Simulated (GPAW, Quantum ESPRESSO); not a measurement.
# Core-hole calculation of the K K edge in KAgF3 (Cmmm)

What does one-electron theory with a core hole give for the K K edge of KAgF3 (Cmmm)?

Method: X-ray absorption from dipole matrix elements to empty bands, plane-wave PAW LDA, in GPAW 26.7.0.

## (1) The starting structure

Symmetry: Cmmm, No. 65, orthorhombic system. The conventional cell has a = 6.186 Å, b = 6.270 Å, c = 4.150 Å, α = 90.00°, β = 90.00°, γ = 90.00°. Nearest to Ag lie 6 F at 2.08 to 2.20 Å. Nearest to K lie 12 F at 3.03 to 3.13 Å. Nearest to F lie 2 Ag at 2.08 Å and 4 K at 3.09 to 3.13 Å. Nearest to F lie 2 Ag at 2.20 Å and 4 K at 3.03 Å. Farther neighbours and most contacts between anions are not listed.

Structure file:

```cif
data_structure
_symmetry_space_group_name_H-M 'Cmmm'
_symmetry_Int_Tables_number 65
_cell_length_a 6.1860
_cell_length_b 6.2700
_cell_length_c 4.1500
_cell_angle_alpha 90.000
_cell_angle_beta 90.000
_cell_angle_gamma 90.000
_cell_volume 160.96
loop_
_atom_site_label
_atom_site_type_symbol
_atom_site_symmetry_multiplicity
_atom_site_Wyckoff_symbol
_atom_site_fract_x
_atom_site_fract_y
_atom_site_fract_z
_atom_site_occupancy
Ag1 Ag 2 b 0.50000 0.00000 0.00000 1
K1 K 2 d 0.00000 0.00000 0.50000 1
F1 F 2 c 0.50000 0.00000 0.50000 1
F2 F 4 e 0.25000 0.25000 0.00000 1
```

## (2) The field without a hole

A plain self-consistent run shows whether there is a gap, which decides the set-up of the core-hole run.

scf.py reads:

```python
import numpy as np
from ase import Atoms
from ase.parallel import parprint, paropen
from gpaw import GPAW, PW, FermiDirac, Mixer, MixerDif, setup_paths
from gpaw.test import gen
setup_paths.insert(0, '.')
gen('K', name='nch1s', xcname='LDA', corehole=(1, 0, 0), write_xml=True)
from gpaw.mpi import world
world.barrier()

atoms = Atoms('AgKF3',
    cell=[[3.093, -3.135, 0],
     [3.093, 3.135, 0],
     [0, 0, 4.15]],
    scaled_positions=[[0.5, 0.5, 0],
     [0, 0, 0.5],
     [0.5, 0.5, 0.5],
     [0, 0.5, 0],
     [0.5, 0, 0]],
    pbc=True)
atoms.calc = calc = GPAW(legacy_gpaw=True, mode=PW(500, force_complex_dtype=True), xc='LDA', setups={1: 'nch1s'},
    kpts={'size': (6, 6, 6), 'gamma': True}, occupations=FermiDirac(0.05),
    charge=0, mixer=Mixer(0.1, 5, 50), maxiter=150,
    convergence={'density': 0.0001, 'eigenstates': 1e-6}, txt='scf.txt')
energy = atoms.get_potential_energy() + calc.get_reference_energy()
ef = calc.get_fermi_level()
out = dict(energy=energy, fermi=ef, forces=atoms.get_forces().tolist())
parprint(f'all-electron energy {energy:.4f} eV, Fermi level {ef:.4f} eV')
ev = np.array([[calc.get_eigenvalues(k, s) for k in range(len(calc.get_ibz_k_points()))] for s in range(calc.get_number_of_spins())])
out['homo'], out['lumo'], out['counts'] = ev[ev < ef].max(), ev[ev > ef].min(), sorted(set((ev < ef).sum((0, 2)).tolist()))
out['filled'] = (ev[:, 0] < ef).sum(1).tolist()
import json
with paropen('out.json', 'w') as f:
    json.dump(out, f)
```

Command:

```console
> OMP_NUM_THREADS=1 mpirun -n 4 gpaw python scf.py
```

Numbers of over 12 decimals in the logs are rounded to 6 here.

Output:

```text
Input parameters:
  convergence: {density: 0.0001,
                eigenstates: 1e-06}
  kpts: {gamma: True,
         size: (6, 6, 6)}
  maxiter: 150
  mixer: {backend: pulay,
          beta: 0.1,
          method: separate,
          nmaxold: 5,
          weight: 50}
  mode: {ecut: 500.0,
         force_complex_dtype: True,
         name: pw}
  occupations: {fixmagmom: False,
                name: fermi-dirac,
                width: 0.05}
  setups: {1: nch1s}

Initialize ...

[... PAW data sets ...]

Reference energy: -168902.078615  # eV

Spin-paired calculation

[... convergence settings ...]
Symmetries present (total): 8
  [... symmetry matrices ...]

216 k-points: 6 x 6 x 6 Monkhorst-Pack grid + [1/12,1/12,1/12]
52 k-points in the irreducible part of the Brillouin zone
       k-points in crystal coordinates                weights
   0:     0.00000000    0.00000000    0.00000000          1/216
   1:     0.00000000    0.00000000    0.16666667          2/216
   2:     0.00000000    0.00000000    0.33333333          2/216
   3:     0.00000000    0.00000000    0.50000000          1/216
   4:     0.16666667   -0.16666667    0.00000000          2/216
   5:     0.16666667   -0.16666667    0.16666667          4/216
   6:     0.16666667   -0.16666667    0.33333333          4/216
   7:     0.16666667   -0.16666667    0.50000000          2/216
   8:     0.16666667    0.00000000    0.00000000          4/216
   9:     0.16666667    0.00000000    0.16666667          8/216
          ...
  51:     0.50000000    0.50000000    0.50000000          1/216

Wave functions: Plane wave expansion
  Cutoff energy: 500.000 eV
  Number of coefficients (min, max): 2015, 2084
  Pulay-stress correction: 0.000000 eV/Ang^3 (de/decut=0.000000)
  Using FFTW library
  Wavefunction extrapolation:
    Improved wavefunction reuse through dual PAW basis

Occupation numbers: Fermi-Dirac:
  width: 0.0500  # eV

Eigensolver
   Davidson(niter=2)

Densities:
  Coarse grid: 24*24*24 grid
  Fine grid: 48*48*48 grid
  Total Charge: 0.000000

Density mixing:
  Method: separate
  Backend: pulay
  Linear mixing parameter: 0.1
  old densities: 5
  Width of damping distribution: 1.1
  Damping of long wavelength oscillations: 50

[... Hamiltonian set-up ...]
Number of atoms: 5
Number of atomic orbitals: 29
Number of bands in calculation: 29
Number of valence electrons: 47
Bands to converge: occupied

... initialized

Initializing position-dependent things.

Density initialized from atomic densities
Creating initial wave functions:
  29 bands from LCAO basis set

        K      F

            F
               Ag
           F

Atomic positions and initial magnetic moments

Positions:
   0 Ag     3.093000    0.000000    0.000000    ( 0.0000,  0.0000,  0.0000)
   1 K      0.000000    0.000000    2.075000    ( 0.0000,  0.0000,  0.0000)
   2 F      3.093000    0.000000    2.075000    ( 0.0000,  0.0000,  0.0000)
   3 F      1.546500    1.567500    0.000000    ( 0.0000,  0.0000,  0.0000)
   4 F      1.546500   -1.567500    0.000000    ( 0.0000,  0.0000,  0.0000)

Unit cell:
           periodic     x           y           z      points  spacing
  1. axis:    yes    3.093000   -3.135000    0.000000    24     0.1835
  2. axis:    yes    3.093000    3.135000    0.000000    24     0.1835
  3. axis:    yes    0.000000    0.000000    4.150000    24     0.1729

  Lengths:   4.403961   4.403961   4.150000
  Angles:   90.000000  90.000000  90.772764

Effective grid spacing dv^(1/3) = 0.1799

iter:   1   -23.358320
iter:   2   -22.136783   -1.39  -1.34
iter:   3   -21.129479   -1.01  -1.42
iter:   4   -21.069095   -2.70  -1.60
iter:   5   -21.003658   -2.53  -1.76
iter:   6   -21.004644   -2.73  -2.64
iter:   7   -21.000293c  -3.19  -2.61
iter:   8   -20.999812c  -3.88  -3.01
iter:   9   -20.999694c  -4.48  -3.00
iter:  10   -20.999702c  -5.54  -3.46
iter:  11   -20.999667c  -5.90  -3.58
iter:  12   -20.999679c  -6.74c -3.72
iter:  13   -20.999666c  -6.82c -3.82
iter:  14   -20.999652c  -7.05c -3.92
iter:  15   -20.999649c  -7.59c -3.99
iter:  16   -20.999650c  -6.80c -4.22c

Converged after 16 iterations.

Dipole moment: (0.000000, -0.000000, -0.000000) |e|*Ang

Energy contributions relative to reference atoms: (reference = -168902.078615)

Kinetic:        +15.574049
Potential:      -15.895336
External:        +0.000000
XC:             -20.638835
Entropy (-ST):   -0.011276
Local:           -0.033890
SIC:             +0.000000
--------------------------
Free energy:    -21.005288
Extrapolated:   -20.999650

Showing only first 2 kpts
 Kpt  Band  Eigenvalues  Occupancy
  0    21     -0.99344    2.00000
  0    22     -0.55644    2.00000
  0    23     -0.52471    2.00000
  0    24      4.52783    0.00000

  1    21     -0.56608    2.00000
  1    22     -0.52295    2.00000
  1    23      0.18145    2.00000
  1    24      5.02788    0.00000

Fermi level: 1.95852

No gap
No difference between direct/indirect transitions

Forces in eV/Ang:
  0 Ag    0.00000    0.00000    0.00000
  1 K    -0.00000    0.00000    0.00000
  2 F     0.00000    0.00000    0.00000
  3 F     0.00000    0.00000    0.00000
  4 F    -0.00000    0.00000    0.00000
Scalar-relativistic atomic LDA calculation for K (Potassium, Z=19)
Core hole in 1s state (1s occupation: 2.0)
600 radial gridpoints.
|------------------------------------------------|
|------------------------------------------------|
[... the atom generator's iteration count ...]

Energy contributions:
-------------------------
Kinetic:     +603.629459
XC:           -31.781403
Potential:  -1172.356607
-------------------------
Total:       -600.508551

state      eigenvalue         ekin         rmax
-----------------------------------------------
1s^2.0 :  -129.023652   173.465960        0.053
2s^2.0 :   -12.943555    28.374506        0.319
2p^6.0 :   -10.290743    27.445434        0.263
3s^2.0 :    -1.292727     5.171372        1.076
3p^6.0 :    -0.692304     4.089400        1.153
4s^1.0 :    -0.089213     0.396780        4.027
-----------------------------------------------
(units: Bohr and Hartree)

Generating PAW setup
Kinetic energy of the core from tauc = 570.654399
Cutoffs:
rc(s)=2.120
rc(p)=2.090
rc(d)=1.770
rc(vbar)=2.070
rc(comp)=2.090
rc(nct)=2.120

Kinetic energy of the core states: 568.353535
Charge: 0.0
Core electrons: 10.0
Valence electrons: 9.0
Pseudo-core charge: 0.000523
Shape function alpha=2.289
Pseudo-electron charge 7.262086
state    eigenvalue         norm
--------------------------------
3s(2) :    -1.292727     0.968078
4s(1) :    -0.089213     0.996153
3p(6) :    -0.692304     0.721542
*p    :     0.307696
*d    :     0.000000
--------------------------------

Diagonalizing with gridspacing h=0.050

state   all-electron     PAW
-------------------------------
3s:      -1.292727    -1.293301
3p:      -0.692304    -0.693571
*d:                    0.006385
*f:                    0.053587
-------------------------------
all-electron energy -168923.0783 eV, Fermi level 1.9585 eV
```

Wall time 19 s (4 MPI ranks of Arm Neoverse V1, shared host); peak memory 0.2 GiB.

The mesh shows no gap, so the system is treated as a metal and the core electron is put at the Fermi level (neutral cell).

## (3) Spectrum without a core hole, K atom 2

This cheap baseline ignores the attraction of the hole: it shows the absorber's empty states as they are in the ground state. The data set with a hole of occupation 0 only carries the core orbital.

The absorber has 8 F at 3.03 Å, 2 F at 3.09 Å and 2 F at 3.13 Å (distorted cuboctahedral, site symmetry mmm).

xas.py reads:

```python
import numpy as np
from ase import Atoms
from ase.parallel import parprint, paropen
from gpaw import GPAW, PW, FermiDirac, Mixer, MixerDif, setup_paths
from gpaw.test import gen
setup_paths.insert(0, '.')
gen('K', name='nch1s', xcname='LDA', corehole=(1, 0, 0), write_xml=True)
from gpaw.mpi import world
world.barrier()

atoms = Atoms('AgKF3',
    cell=[[3.093, -3.135, 0],
     [3.093, 3.135, 0],
     [0, 0, 4.15]],
    scaled_positions=[[0.5, 0.5, 0],
     [0, 0, 0.5],
     [0.5, 0.5, 0.5],
     [0, 0.5, 0],
     [0.5, 0, 0]],
    pbc=True)
atoms.calc = calc = GPAW(legacy_gpaw=True, mode=PW(500, force_complex_dtype=True), xc='LDA', setups={1: 'nch1s'},
    kpts={'size': (8, 8, 8), 'gamma': True}, occupations=FermiDirac(0.1),
    charge=0, mixer=Mixer(0.1, 5, 50), maxiter=150,
    convergence={'density': 0.0001, 'eigenstates': 1e-6}, txt='scf.txt')
energy = atoms.get_potential_energy() + calc.get_reference_energy()
ef = calc.get_fermi_level()
out = dict(energy=energy, fermi=ef, forces=atoms.get_forces().tolist())
parprint(f'all-electron energy {energy:.4f} eV, Fermi level {ef:.4f} eV')
ev = np.array([[calc.get_eigenvalues(k, s) for k in range(len(calc.get_ibz_k_points()))] for s in range(calc.get_number_of_spins())])
out['homo'], out['lumo'], out['counts'] = ev[ev < ef].max(), ev[ev > ef].min(), sorted(set((ev < ef).sum((0, 2)).tolist()))
out['filled'] = (ev[:, 0] < ef).sum(1).tolist()

from ase.units import Ha
from gpaw.xas import dipole_matrix_elements
nb = int(calc.get_number_of_electrons() / 2) + 51
top, nb = nb, nb + 8 + nb // 12
nscf = calc.fixed_density(kpts={'size': (6, 6, 7), 'gamma': True}, nbands=nb,
    convergence={'bands': top, 'eigenstates': 1e-5}, maxiter=60, txt='nscf.txt')
cell = atoms.cell.array
ops = [cell.T @ U.T @ np.linalg.inv(cell.T) for U in nscf.wfs.kd.symmetry.op_scc]
E = np.arange(-25, 34, 0.1)
fwhm = np.interp(E, [4, 25], [0.9, 3.5])
Y, X, zero, highest = 0, 0, 1e9, 1e9
for spin in range(nscf.get_number_of_spins()):
    wfs = nscf.wfs
    A = dipole_matrix_elements(wfs.setups[1])
    eps = np.zeros((wfs.kd.nibzkpts, nb))
    d = np.zeros((3, A.shape[1], wfs.kd.nibzkpts, nb), complex)
    for kpt in wfs.kpt_u:
        if kpt.s == spin and 1 in kpt.P_ani:
            eps[kpt.k] = kpt.eps_n * Ha
            d[:, :, kpt.k] = (kpt.weight * wfs.nspins / 2) ** 0.5 * np.inner(A, kpt.P_ani[1])
    world.sum(eps)
    world.sum(d)
    T = np.einsum('amkn,bmkn->abkn', d, d.conj()).real
    T = sum(np.einsum('ai,ijkn,bj->abkn', R, T, R) for R in ops) / len(ops)
    empty = eps > ef
    zero, highest = min(zero, eps[empty].min()), min(highest, eps[:, top - 1].min())
    lines = [(eps, T, empty)] if spin == 0 else lines + [(eps, T, empty)]
for eps, T, empty in lines:
    f = np.einsum('aakn->akn', T).reshape(3, -1)
    x = eps.ravel() - zero
    w = np.interp(x, E, fwhm) / 2.35482
    g = np.exp(-0.5 * ((E[:, None] - x) / w) ** 2) / (w * (2 * np.pi) ** 0.5)
    Y = Y + (f * empty.ravel()) @ g.T
    X = X + (f * ~empty.ravel()) @ g.T
out.update(E=E.round(2).tolist(), xas=Y.tolist(), xes=X.tolist(), zero=zero, valid=highest - zero, nk=len(eps), nb=nb)
for i in range(0, len(E), 10):
    parprint(f'{E[i]:7.2f}', *(f'{v:10.3e}' for v in Y[:, i]))
import json
with paropen('out.json', 'w') as f:
    json.dump(out, f)
```

Command:

```console
> OMP_NUM_THREADS=1 mpirun -n 4 gpaw python xas.py
```

Output:

```text
Input parameters:
  convergence: {density: 0.0001,
                eigenstates: 1e-06}
  kpts: {gamma: True,
         size: (8, 8, 8)}
  maxiter: 150
  mixer: {backend: pulay,
          beta: 0.1,
          method: separate,
          nmaxold: 5,
          weight: 50}
  mode: {ecut: 500.0,
         force_complex_dtype: True,
         name: pw}
  occupations: {fixmagmom: False,
                name: fermi-dirac,
[...]
*p    :     0.307696
*d    :     0.000000
--------------------------------

Diagonalizing with gridspacing h=0.050

state   all-electron     PAW
-------------------------------
3s:      -1.292727    -1.293301
3p:      -0.692304    -0.693571
*d:                    0.006385
*f:                    0.053587
-------------------------------
all-electron energy -168923.0749 eV, Fermi level 1.8985 eV
[...]
32.00  2.017e-06  2.067e-06  1.901e-06
  33.00  2.004e-06  1.982e-06  1.906e-06
[key lines of the parts left out:]
Converged after 16 iterations.
Dipole moment: (0.000000, -0.000000, -0.000000) |e|*Ang
Free energy:    -21.018478
Fermi level: 1.89847
```

Run time: 69 s. Hardware: 4 MPI ranks; peak memory 0.33 GiB; 4.6 min of CPU time.

The K K spectrum, K atom 2, no core hole (energy from the lowest empty level; intensity scaled to a mean of 1 over the first 20 eV; polarised curves are means over the symmetry-equivalent atoms):

```tsv
E (eV)	isotropic	ε ∥ x	ε ∥ y	ε ∥ z
-2.0	0.00	0.00	0.00	0.00
-1.4	0.00	0.00	0.00	0.00
-0.8	0.00	0.00	0.00	0.00
-0.2	0.00	0.00	0.00	0.00
0.4	0.00	0.00	0.00	0.00
1.0	0.00	0.00	0.00	0.00
1.6	0.00	0.00	0.00	0.00
2.2	0.00	0.00	0.00	0.00
2.8	0.02	0.02	0.02	0.02
3.4	0.05	0.06	0.05	0.05
4.0	0.15	0.15	0.15	0.13
4.6	0.25	0.27	0.27	0.22
5.2	0.40	0.41	0.40	0.39
5.8	0.47	0.46	0.45	0.51
6.4	0.56	0.53	0.51	0.64
7.0	0.83	0.77	0.78	0.93
7.6	0.98	0.90	0.94	1.09
8.2	0.87	0.79	0.83	1.00
8.8	0.83	0.74	0.79	0.97
9.4	1.04	1.00	1.05	1.05
10.0	1.43	1.58	1.64	1.08
10.6	1.96	2.29	2.35	1.24
11.2	2.50	2.87	2.92	1.70
11.8	2.95	3.21	3.23	2.42
12.4	3.13	3.17	3.11	3.12
13.0	2.85	2.68	2.56	3.32
13.6	2.27	1.99	1.88	2.95
14.2	1.71	1.42	1.34	2.36
14.8	1.27	1.05	1.00	1.76
15.4	0.93	0.81	0.77	1.20
16.0	0.69	0.67	0.63	0.76
16.6	0.58	0.63	0.60	0.50
17.2	0.60	0.69	0.68	0.43
17.8	0.72	0.81	0.82	0.51
18.4	0.88	0.96	0.97	0.71
19.0	1.03	1.08	1.08	0.94
19.6	1.12	1.14	1.11	1.12
20.2	1.13	1.13	1.08	1.18
20.8	1.08	1.07	1.02	1.14
21.4	1.01	1.01	0.98	1.05
22.0	0.97	0.97	0.96	0.98
22.6	0.96	0.96	0.98	0.95
23.2	0.98	0.97	1.00	0.97
23.8	1.01	0.97	1.02	1.03
24.4	1.02	0.96	1.01	1.08
25.0	0.99	0.92	0.97	1.09
25.6	0.94	0.87	0.91	1.06
26.2	0.89	0.82	0.87	0.97
26.8	0.84	0.81	0.86	0.87
27.4	0.84	0.83	0.90	0.79
28.0	0.90	0.92	1.00	0.79
28.6	1.03	1.06	1.16	0.87
29.2	1.24	1.27	1.39	1.05
29.8	1.50	1.53	1.66	1.30
30.4	1.77	1.80	1.93	1.58
31.0	2.01	2.04	2.15	1.84
31.6	2.17	2.20	2.28	2.04
```

Main maxima below 30 eV (height): 7.6 eV (0.98), 12.3 eV (3.13) and 20.0 eV (1.13). A K edge sees empty p states on the absorber.

The same matrix elements for filled bands give the K K emission of K atom 2 (ground-state approximation; energy from the lowest empty level, largest value 1):

```tsv
E (eV)	emission
-24.00	0.00
-23.25	0.00
-22.50	0.00
-21.75	0.00
-21.00	0.00
-20.25	0.00
-19.50	0.00
-18.75	0.00
-18.00	0.00
-17.25	0.00
-16.50	0.00
-15.75	0.00
-15.00	0.00
-14.25	0.00
-13.50	0.00
-12.75	0.17
-12.00	1.00
-11.25	0.14
-10.50	0.00
-9.75	0.00
-9.00	0.00
-8.25	0.00
-7.50	0.00
-6.75	0.00
-6.00	0.00
-5.25	0.00
-4.50	0.01
-3.75	0.00
-3.00	0.00
-2.25	0.00
-1.50	0.00
-0.75	0.00
0.00	0.00
0.75	0.00
1.50	0.00
2.25	0.00
3.00	0.00
```

Emission maxima: -12.0 eV (1.00).

## (4) Reference energy of the supercell

The photon energy needs a difference of total energies, so the cell and mesh of the coming hole run are first run without a hole.

Edit scf.py of step 2 so:

```diff
@@ -10,14 +10,19 @@
 
-atoms = Atoms('AgKF3',
-    cell=[[3.093, -3.135, 0],
-     [3.093, 3.135, 0],
-     [0, 0, 4.15]],
-    scaled_positions=[[0.5, 0.5, 0],
-     [0, 0, 0.5],
-     [0.5, 0.5, 0.5],
-     [0, 0.5, 0],
-     [0.5, 0, 0]],
+atoms = Atoms('Ag2K2F6',
+    cell=[[3.093, -3.135, 4.15],
+     [3.093, 3.135, 4.15],
+     [-3.093, -3.135, 4.15]],
+    scaled_positions=[[0.5, 0, 0.5],
+     [0.5, 0.5, 0],
+     [0, 0.25, 0.25],
+     [0, 0.75, 0.75],
+     [0.5, 0.25, 0.75],
+     [0.5, 0.75, 0.25],
+     [0, 0.25, 0.75],
+     [0, 0.75, 0.25],
+     [0.5, 0.75, 0.75],
+     [0.5, 0.25, 0.25]],
     pbc=True)
-atoms.calc = calc = GPAW(legacy_gpaw=True, mode=PW(500, force_complex_dtype=True), xc='LDA', setups={1: 'nch1s'},
-    kpts={'size': (6, 6, 6), 'gamma': True}, occupations=FermiDirac(0.05),
+atoms.calc = calc = GPAW(legacy_gpaw=True, mode=PW(500, force_complex_dtype=True), xc='LDA', setups={2: 'nch1s'},
+    kpts={'size': (5, 5, 5), 'gamma': True}, occupations=FermiDirac(0.1),
     charge=0, mixer=Mixer(0.1, 5, 50), maxiter=150,
```

Command:

```console
> OMP_NUM_THREADS=1 mpirun -n 4 gpaw python scf.py
```

Output:

```text
Input parameters:
  convergence: {density: 0.0001,
                eigenstates: 1e-06}
  kpts: {gamma: True,
         size: (5, 5, 5)}
  maxiter: 150
  mixer: {backend: pulay,
          beta: 0.1,
          method: separate,
          nmaxold: 5,
          weight: 50}
  mode: {ecut: 500.0,
         force_complex_dtype: True,
         name: pw}
  occupations: {fixmagmom: False,
                name: fermi-dirac,
[...]
3s(2) :    -1.292727     0.968078
4s(1) :    -0.089213     0.996153
3p(6) :    -0.692304     0.721542
*p    :     0.307696
*d    :     0.000000
--------------------------------

Diagonalizing with gridspacing h=0.050

state   all-electron     PAW
-------------------------------
3s:      -1.292727    -1.293301
3p:      -0.692304    -0.693571
*d:                    0.006385
*f:                    0.053587
-------------------------------
all-electron energy -337846.1477 eV, Fermi level 1.8743 eV
[key lines of the parts left out:]
Converged after 16 iterations.
Dipole moment: (0.000000, 0.000000, 0.000000) |e|*Ang
Free energy:    -42.036628
Fermi level: 1.87430
```

Elapsed: 40 s, on 4 MPI ranks; peak memory 0.28 GiB.

Reference energy: -337846.148 eV with the cores included.

(Continued in part 2 of 2.)

[Banner, clock and machine lines of the logs are left out without a mark of their own.]

[Logs are printed without paths, hosts, clocks, repeated set-up lines and the standing remarks that a program may print on its own settings, such as how far it seeks lower states.]

[Hosts, paths, dates, database ids (printed as entryN), source tags and the programs' standing remarks are cut or masked in the printed files.]

[Lists of maxima count a maximum above −3 eV only where it reaches 4 % of the highest in the window and stands out from its surroundings by 2 % of it (1.5 % where it reaches 55 %); shoulders and weaker maxima are passed over, and of the rest the first, up to two pre-edge ones and the few strongest are named.]

[This study's Quantum ESPRESSO runs used version 7.5.]
